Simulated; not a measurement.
**KBr (Fm-3m):H_i (bond centre, by Br), thermodynamic levels from a 54-atom cell**

Wanted: the transition levels of a hydrogen interstitial in KBr (Fm-3m), from a cell of 54 host atoms with 1 H put in.

Calculated with an electronic-structure code; place-levels on PBEsol runs: charge-transition levels and formation energies with image-charge correction and potential alignment at the atomic sites; PAW set soft_1.

### Step 1. Starting point

The cell holds 55 atoms: 27 K, 27 Br and 1 H. Cell: a = 13.895 Å, b = 13.895 Å, c = 13.895 Å, α = 60.0°, β = 60.0°, γ = 60.0°. It derives from KBr (space group Fm-3m). Nearest the centre at fractional (0.419, 0.581, 0.581): H55 at 0.00 Å, Br28 at 1.59 Å, K35 at 1.68 Å, K51 at 3.64 Å, K47 at 3.64 Å, K29 at 3.64 Å, K33 at 3.64 Å, Br16 at 3.68 Å.

The host's dielectric constants go in as inputs: 2.62 for the electrons alone, 5.31 with the ions, from a response run on this crystal (DFPT, PBEsol) at that run's own cell.

The cell's shortest repeat is 13.9 Å.

### Step 2. The runs of each charge state

A transition level is the Fermi level at which two charge states cost the same, so each charge needs its own total energy, at its own relaxed structure.

Random displacements of about 0.05 Å break the site symmetry at the start, so that the relaxation can reach a distorted minimum if there is one. Forces are taken at one point at (¼, ¼, ¼). The cell holds 1 electron more than the neutral one, with a uniform background that keeps it neutral on the whole.

The sampling was tested on the host first: at the k-points planned (1x1x1 shifted 0.25 0.25 0.25) its energy lies 0.002 eV an atom from the dense-mesh value, under the bound of 0.02 eV set for this test; that bounds the host's error, not the defect's.

One state's input; the others differ in charge, spin, start and seed, and in occupations where the table says so.

Input file qm1.relax/input.yaml:

```yaml
crystal:
  lattice:
    - [0.0, 9.82489774, 9.82489774]
    - [9.82489774, 0.0, 9.82489774]
    - [9.82489774, 9.82489774, 0.0]
  atoms:
    - { symbol: K, position: [0.0, 0.0, 0.0] }
    - { symbol: Br, position: [0.16666667, 0.16666667, 0.16666667] }
[... 7 atom lines left out ...]
    - { symbol: Br, position: [0.16666667, 0.5, 0.5] }
[... 1 atom line left out ...]
    - { symbol: Br, position: [0.16666667, 0.5, 0.83333333] }
[... 3 atom lines left out ...]
    - { symbol: Br, position: [0.16666667, 0.83333333, 0.5] }
    - { symbol: K, position: [0.0, 0.66666667, 0.66666667] }
[... 3 atom lines left out ...]
    - { symbol: K, position: [0.33333333, 0.0, 0.33333333] }
[... 2 atom lines left out ...]
    - { symbol: Br, position: [0.5, 0.16666667, 0.83333333] }
    - { symbol: K, position: [0.33333333, 0.33333333, 0.0] }
[... 2 atom lines left out ...]
    - { symbol: Br, position: [0.5, 0.5, 0.5] }
    - { symbol: K, position: [0.33333333, 0.33333333, 0.66666667] }
    - { symbol: Br, position: [0.5, 0.5, 0.83333333] }
[... 1 atom line left out ...]
    - { symbol: Br, position: [0.5, 0.83333333, 0.16666667] }
    - { symbol: K, position: [0.33333333, 0.66666667, 0.33333333] }
    - { symbol: Br, position: [0.5, 0.83333333, 0.5] }
    - { symbol: K, position: [0.33333333, 0.66666667, 0.66666667] }
[... 9 atom lines left out ...]
    - { symbol: K, position: [0.66666667, 0.33333333, 0.33333333] }
    - { symbol: Br, position: [0.83333333, 0.5, 0.5] }
    - { symbol: K, position: [0.66666667, 0.33333333, 0.66666667] }
[... 3 atom lines left out ...]
    - { symbol: K, position: [0.66666667, 0.66666667, 0.33333333] }
[... 1 atom line left out ...]
    - { symbol: K, position: [0.66666667, 0.66666667, 0.66666667] }
[... 1 atom line left out ...]
    - { symbol: H, position: [0.419058, 0.580942, 0.580942] }
  host:
    repeats: [3, 3, 3]
    atoms:
      - { symbol: K, position: [0.0, 0.0, 0.0] }
      - { symbol: Br, position: [0.5, 0.5, 0.5] }
total_charge: -1
basis:
  ecutwfc: 420
  xc_grid: 2
hamiltonian:
  xc: pbesol
  pseudopotentials: { kind: paw, paw: { folder: soft_1 }, xc_functional: pbe }
kpoints:
  mp_grid: { grid: [1, 1, 1], shift: [0.25, 0.25, 0.25] }
scf:
  occupations: { method: fixed }
  max_iter: 100
output:
  forces: true
  charged_corrections:
    epsilon: 2.62
    static_epsilon: 5.31
    defect_position: [0.419058, 0.580942, 0.580942]
relax:
  f_tol: 0.02
  max_steps: 80
  random_displacement: { amplitude: 0.05, seed: 310 }
checkpoint:
  write: "../qm1.relax.run"
  compress: false
  write_wavefunctions: true
  write_every: 100000
```

Run with:

```bash
$ dft run input.yaml --threads 8 --pin off --max-ram 15073MiB --backend cpu --events-out ev --progress --plain --runs-dir out
```

The relaxed structure is kept and the sampling changed to a 2×2×2 shifted mesh.

The run of this state that the levels use, under PBEsol:

Input file qm1.point/input.yaml:

```yaml
crystal:
  checkpoint: "../qm1.relax.run"
  host: checkpoint
total_charge: -1
basis:
  ecutwfc: 420
  xc_grid: 2
hamiltonian:
  xc: pbesol
  pseudopotentials: { kind: paw, paw: { folder: soft_1 }, xc_functional: pbe }
kpoints:
  mp_grid: { grid: [2, 2, 2], shift: [0.5, 0.5, 0.5] }
scf:
  occupations: { method: fermi_dirac, width: 0.01 }
  max_iter: 100
output:
  forces: true
  eigenvalues: true
  charged_corrections:
    epsilon: 2.62
    static_epsilon: 5.31
    defect_position: [0.419058, 0.580942, 0.580942]
  eigenstates: { localisation: true }
  populations: true
  band_densities: [{ bands: [v1, v1] }, { bands: [c1, c1] }]
  write_density: true
  write_potential: true
  volumetric_format: npy
checkpoint:
  read: "../qm1.relax.run"
  write: "../qm1.point.run"
  compress: false
  write_wavefunctions: false
  write_every: 100000
```

Relaxations under PBEsol at one point at (¼, ¼, ¼); times on 8 threads of Arm Neoverse V2, shared host:

| charge | moment (μB) | occupations | outcome | steps | largest displacement against the far atoms (Å) | time |
| --- | --- | --- | --- | --- | --- | --- |
| −1 | 0 | fixed | converged | 18 | 2.32 | 2.4 min |
| 0 | 1 | fixed | converged | 19 | 2.33 | 5.8 min |
| +1 | 0 | fixed | converged | 16 | 1.63 | 2 min |

Single points under PBEsol at a 2×2×2 shifted mesh; times on 8 threads of Arm Neoverse V2, shared host:

```
charge  moment (μB)  occupations    outcome     time
    −1            0  fermi-dirac  converged     71 s
     0            1  fermi-dirac  converged  2.3 min
    +1            0  fermi-dirac  converged     62 s
```

Distances (Å) from H55 to the nearest atoms after relaxation with PBEsol:

```
charge  moment (μB)       1.       2.      3.      4.       5.       6.
    −1            0   K 2.51   K 2.51  K 2.51  K 2.51  Br 3.20  Br 3.20
     0            1   K 2.82   K 2.83  K 2.83  K 2.83  Br 2.86  Br 2.86
    +1            0  Br 1.72  Br 1.72  K 2.78  K 2.78  Br 4.00  Br 4.00
```

### Step 3. Placing the levels, PBEsol

A charged cell interacts with its images and the background, and its potential has another zero than the host's. place-levels removes the first by a point-charge model, screened by the static dielectric constant since the ions have relaxed around the charge, and the second by comparing potentials at atoms far from the defect.

The host is a run of the defect-free crystal in the same cutoffs, grids and k-points, so that basis and sampling errors cancel in part in the differences. The host is run in a cell of 2 atoms on a matching mesh. Its band edges are searched through the zone by a band path, so the gap is smaller than, or equal to, that on the mesh. Chemical potentials are energies per atom of H (H2 molecule), run with the same functional and cutoff.

Input file levels.point.yaml:

```yaml
host:
  run: host.point.run
states: [qm1.point.run, q0_M1.point.run, qp1.point.run]
geometry_from:
  qm1.point.run: qm1.relax.run
  q0_M1.point.run: q0_M1.relax.run
  qp1.point.run: qp1.relax.run
chemical_potentials:
  H:
    energy: -15.609228
    dataset: "<sha256 of the dataset>"
epsilon: 2.62
static_epsilon: 5.31
vertical:
  - { from: qm1.point.run, to: qm1.point_neutral.run }
  - { from: qp1.point.run, to: qp1.point_neutral.run }
```

Run with:

```bash
$ dft place-levels levels.point.yaml -- --threads 8 --pin off --max-ram 15073MiB
```

Numbers of over 12 decimals in the logs are rounded to 6 here.

The program printed:

```text
[... repeated set-up lines and file paths are left out, and long positions are rounded to six places ...]
(+1/0) 2.833 eV above the valence edge, 1.505 eV under the conduction edge; not on the lower envelope
(0/-1) 2.770 eV above the valence edge, 1.568 eV under the conduction edge; not on the lower envelope
(+1/-1) 2.802 eV above the valence edge, 1.536 eV under the conduction edge: charges between them are lowest nowhere
formation energy of charge +1: -0.660 eV with the Fermi level at the valence edge
formation energy of charge 0: +2.173 eV with the Fermi level at the valence edge
formation energy of charge -1: +4.943 eV with the Fermi level at the valence edge
vertical -1 to 0: no energy, since no alignment is typed
  the change from vertical[0].from (qm1.point.run) to vertical[0].to (qm1.point_neutral.run): by its potential at epsilon 2.62 it stands at 0.558 0.562 0.561, with an rms radius of about 1.7 Å (1.0 1.0 1.0 Å across the planes of the cell's vectors); [...]
vertical +1 to 0: no energy, since no alignment is typed
  the change from vertical[1].from (qp1.point.run) to vertical[1].to (qp1.point_neutral.run): by its potential at epsilon 2.62 it stands at 0.499 0.655 0.502, with an rms radius of about 5.0 Å (2.0 4.2 2.0 Å across the planes of the cell's vectors); [...]
  edges by pbesol, gap 4.338 eV; the host is sampled to repeats of 27.79 Å
  the defect's cells are sampled to repeats of 27.79 Å, like sampling
  charge +1: -114929.3478 eV with its correction of +0.319 eV, at epsilon 5.31, aligned at sites: +0.0027 eV, mean over 10 atomic sites at or beyond 6.95 Å from the defect at [0.4191, 0.5809, 0.5809], with +0.000540 for the charge's moments and without [...]
  charge 0: +0.000 eV for its dipole among its images, +0.000 omitted
  charge -1: -114921.4574 eV with its correction of +0.283 eV, at epsilon 5.31, aligned at sites: +0.0333 eV, mean over 10 atomic sites at or beyond 6.95 Å from the defect at [0.4191, 0.5809, 0.5809], with +0.000000 for the charge's moments and without [...]
  of states[2] (qp1.point.run): it parts from the run at its places by a charge that spreads by about 4.2 Å along one vector (2 Å or more is wide), by its potential at epsilon 2.62, taken for that of held ions (one typed too small widens it), where the cell [...]
  of states[1] (q0_M1.point.run): its alignment with the host at atomic sites is doubtful: the cell is too small to show whether the defect's potential has decayed: take a larger one; stability_check_not_made
  of states[0] (qm1.point.run): its alignment with the host at atomic sites is doubtful: the cell is too small to show whether the defect's potential has decayed: take a larger one; [...]
  of vertical[0].from (qm1.point.run): its displacements don't fall off away from the defect: farther atoms stand 0.037 Å off the host's places. [...]
  of vertical[0].to (qm1.point_neutral.run): its displacements don't fall off away from the defect: farther atoms stand 0.037 Å off the host's places. [...]
  of vertical[1].from (qp1.point.run): it parts from the run at its places by a charge that spreads by about 4.2 Å along one vector (2 Å or more is wide), by its potential at epsilon 2.62, taken for that of held ions (one typed too small widens it), where the [...]
  of vertical[1].to (qp1.point_neutral.run): its moments are held at its close (magnetization.spin_locking), by a field of 0.106 eV a Bohr magneton, and its energy and levels are of the state that this holds: a run that lets them go can end lower
```

Elapsed: 0.26 s, on 8 threads of Arm Neoverse V2, shared host.

Levels between the charges placed, in eV above the valence top:

|  | gap (eV) | (+1/0) | (0/−1) |
| --- | --- | --- | --- |
| PBEsol | 4.34 | 2.83 | 2.77 |

Corrections by state:

```
charge  moment (μB)  image terms and alignment (eV)  band filling (eV)  ε used  over the lowest of its charge, as the program ranks them, band filling apart (eV)
    +1          0.0                           0.319                  -    5.31                                                                              0.000
     0          1.0                           0.000                  -       -                                                                              0.000
    −1          0.0                           0.283                  -    5.31                                                                              0.000
```

The charged structures listed were also run neutral, and place-levels reads from each pair, by the potential or the spins, how wide the charge is by which they differ; that can be the carrier of either run.

```
charge  rms radius (Å)  spread where it is widest against the cell (Å)  wide from (Å)  reading
    +1             5.0                                            4.16           1.96     wide
    −1             1.7                                            0.96           1.96   narrow
```

The neutral runs of these pairs need not share the spin of the lowest neutral state, and very wide values only mean spread over the cell.

From the program's caveats on the states, each cut to its opening words:

- charge +1: it parts from the run at its places by a charge that spreads by about 4.2 Å along one vector (2 Å or more is wide), by its potential at epsilon 2.62, taken for [...]
- charge +1, 0 (1 μB), −1: its alignment with the host at atomic sites is doubtful: the cell is too small to show whether the defect's potential has decayed: take a larger one
- charge +1: the far atoms show a dipole or second moment of the defect's charge, for which the correction takes or leaves out 0.126 eV: further moments aren't read, and [...]
- charge 0 (1 μB): flagged: stability check not made
- charge −1: its displacements don't fall off away from the defect: farther atoms stand 0.037 Å off the host's places

The host's formation energy from the elements is -1.741 eV per atom; it sets how far the chemical potentials can move.

Limit set by the element alone; other compounds of these elements are not counted. Chemical potentials from the elements' reference states: Br 0.00 eV, K -3.48 eV, H 0.00 eV. Formation energy by charge state (Br-rich; gap 4.34 eV):

| charge | at valence top (eV) | at conduction bottom (eV) | correction included (eV) |
| --- | --- | --- | --- |
| +1 | -0.66 | 3.68 | 0.32 |
| 0 | 2.17 | 2.17 | 0.00 |
| −1 | 4.94 | 0.61 | 0.28 |

```json
{"Fermi level (eV)": "0.00", "lowest formation energy (eV)": "-0.66"}
{"Fermi level (eV)": "0.39", "lowest formation energy (eV)": "-0.27"}
{"Fermi level (eV)": "0.79", "lowest formation energy (eV)": "0.13"}
{"Fermi level (eV)": "1.18", "lowest formation energy (eV)": "0.52"}
{"Fermi level (eV)": "1.58", "lowest formation energy (eV)": "0.92"}
{"Fermi level (eV)": "1.97", "lowest formation energy (eV)": "1.31"}
{"Fermi level (eV)": "2.37", "lowest formation energy (eV)": "1.71"}
{"Fermi level (eV)": "2.76", "lowest formation energy (eV)": "2.10"}
{"Fermi level (eV)": "3.16", "lowest formation energy (eV)": "1.79"}
{"Fermi level (eV)": "3.55", "lowest formation energy (eV)": "1.39"}
{"Fermi level (eV)": "3.94", "lowest formation energy (eV)": "1.00"}
{"Fermi level (eV)": "4.34", "lowest formation energy (eV)": "0.61"}
```

Limit set by the element alone; other compounds of these elements are not counted. Chemical potentials from the elements' reference states: K 0.00 eV, Br -3.48 eV, H 0.00 eV. Formation energy by charge state (K-rich; gap 4.34 eV):

```
charge  at valence top (eV)  at conduction bottom (eV)  correction included (eV)
    +1                -0.66                       3.68                      0.32
     0                 2.17                       2.17                      0.00
    −1                 4.94                       0.61                      0.28
```

```csv
Fermi level (eV),lowest formation energy (eV)
0.00,-0.66
0.39,-0.27
0.79,0.13
1.18,0.52
1.58,0.92
1.97,1.31
2.37,1.71
2.76,2.10
3.16,1.79
3.55,1.39
3.94,1.00
4.34,0.61
```

### Step 4. The same at the relaxations' own k-points

The relaxations' own energies give the levels at their sampling, for comparison.

Input file levels.relax_mesh.yaml:

```yaml
host:
  run: host.relax.run
states: [qm1.relax.run, q0_M1.relax.run, qp1.relax.run]
chemical_potentials:
  H:
    energy: -15.609228
    dataset: "<sha256 of the dataset>"
```

Run with:

```bash
$ dft place-levels levels.relax_mesh.yaml -- --threads 8 --pin off --max-ram 15073MiB
```

The program printed:

```text
[...]
formation energy of charge +1: -0.663 eV with the Fermi level at the valence edge
formation energy of charge 0: +2.171 eV with the Fermi level at the valence edge
formation energy of charge -1: +4.920 eV with the Fermi level at the valence edge
  edges by pbesol, gap 4.336 eV; the host is sampled to repeats of 13.89 Å
[... the lines on each state left out ...]
```

Elapsed: 0.08 s, on 8 threads.

Levels between neighbouring charges, in eV above the valence top:

```csv
,gap (eV),(+1/0),(0/−1)
"one point at (¼, ¼, ¼)",4.34,2.83,2.75
a 2×2×2 shifted mesh,4.34,2.83,2.77
```

Going from one point at (¼, ¼, ¼) to a 2×2×2 shifted mesh moves the levels that carry no band-filling term by up to 0.02 eV and formation energies against the elements by up to 0.02 eV.

### Step 5. A changed set-up

A choice is tested by changing it alone.

levels.try0.yaml is levels.point.yaml with these lines changed:

```diff
-epsilon: 2.62
-static_epsilon: 5.31
+epsilon: 3.48
+static_epsilon: 7.06
```

Run with:

```bash
$ dft place-levels levels.try0.yaml -- --threads 8 --pin off --max-ram 15073MiB
```

The program printed:

```text
[...]
formation energy of charge +1: -0.711 eV with the Fermi level at the valence edge
formation energy of charge 0: +2.173 eV with the Fermi level at the valence edge
formation energy of charge -1: +4.892 eV with the Fermi level at the valence edge
vertical -1 to 0: no energy, since no alignment is typed
vertical +1 to 0: no energy, since no alignment is typed
  edges by pbesol, gap 4.338 eV; the host is sampled to repeats of 27.79 Å
[... the lines on each state left out ...]
```

Run time: 0.25 s. Hardware: 8 threads of Arm Neoverse V2, shared host.

The change: dielectric constants a third too high.

Levels in eV above the valence top; the changed ones are not the defect's:

```
           gap (eV)  (+1/0)  (0/−1)
  changed      4.34    2.88    2.72
as set up      4.34    2.83    2.77
```

The largest shift is 0.05 eV.

### Step 6. Results

| Quantity | Value |
| --- | --- |
| gap of the host | 4.34 eV (PBEsol) |
| level (plus 1/0) | 2.83 eV above the valence top, not a change between lowest states |
| level (0/minus 1) | 2.77 eV above the valence top, not a change between lowest states |
| level (plus 1/minus 1) | 2.80 eV above the valence top |
| lowest of the charges placed, just above the valence top (0.02 eV) | +1 |
| lowest of the charges placed, just below the conduction bottom (0.02 eV) | −1 |
| lowest formation energy at mid-gap of the charges run, Br-rich | 1.51 eV |
| lowest formation energy at mid-gap of the charges run, K-rich | 1.51 eV |

**Reading.** Of the charges placed (−1, 0 and +1), the lowest changes at 2.80 eV (+1/−1) above the valence top, in a gap of 4.34 eV. (+1/−1) passes over charge 0, which lies 0.03 eV above the two there; a lower structure or spin state of it, if missed, would change that. Charges above +1 and below −1 were not placed, so these runs say nothing of levels that involve them. States placed: +1 at 0 μB; 0 at 1 μB; −1 at 0 μB. Other spin states or structures, where not listed, weren't placed. At charge −1, 0 and +1 the atom put in ends up to 2.3 Å from its starting place, so the name tells the start alone and the levels can join different sites. H is taken at its element; compounds, which aren't counted here, bound the chemical potentials and would shift these formation energies. Going from one point at (¼, ¼, ¼) to a 2×2×2 shifted mesh moves the levels that carry no band-filling term by up to 0.02 eV and formation energies against the elements by up to 0.02 eV. The program doubts the alignment of potentials for at least one state, a sign that the cell is small. Keep in mind: PBEsol makes the gap too small and tends to spread out bound carriers.

[Logs are printed without paths, hosts, clocks, repeated set-up lines and the standing remarks that a program may print on its own settings, such as how far it seeks lower states.]

[Hosts, paths, dates, database ids (printed as entryN), source tags and the programs' standing remarks are cut or masked in the printed files.]

[Where a table of states has a column of steps, it counts the stored structures, which are thinned; the runs took as many ionic steps or more.]

[A defect's name tells the site on which it was built; relaxed atoms can leave that site.]

[For some hosts the program warned that the k-mesh of the response run may be too coarse for force constants and the static dielectric constant; such warnings are not shown here.]
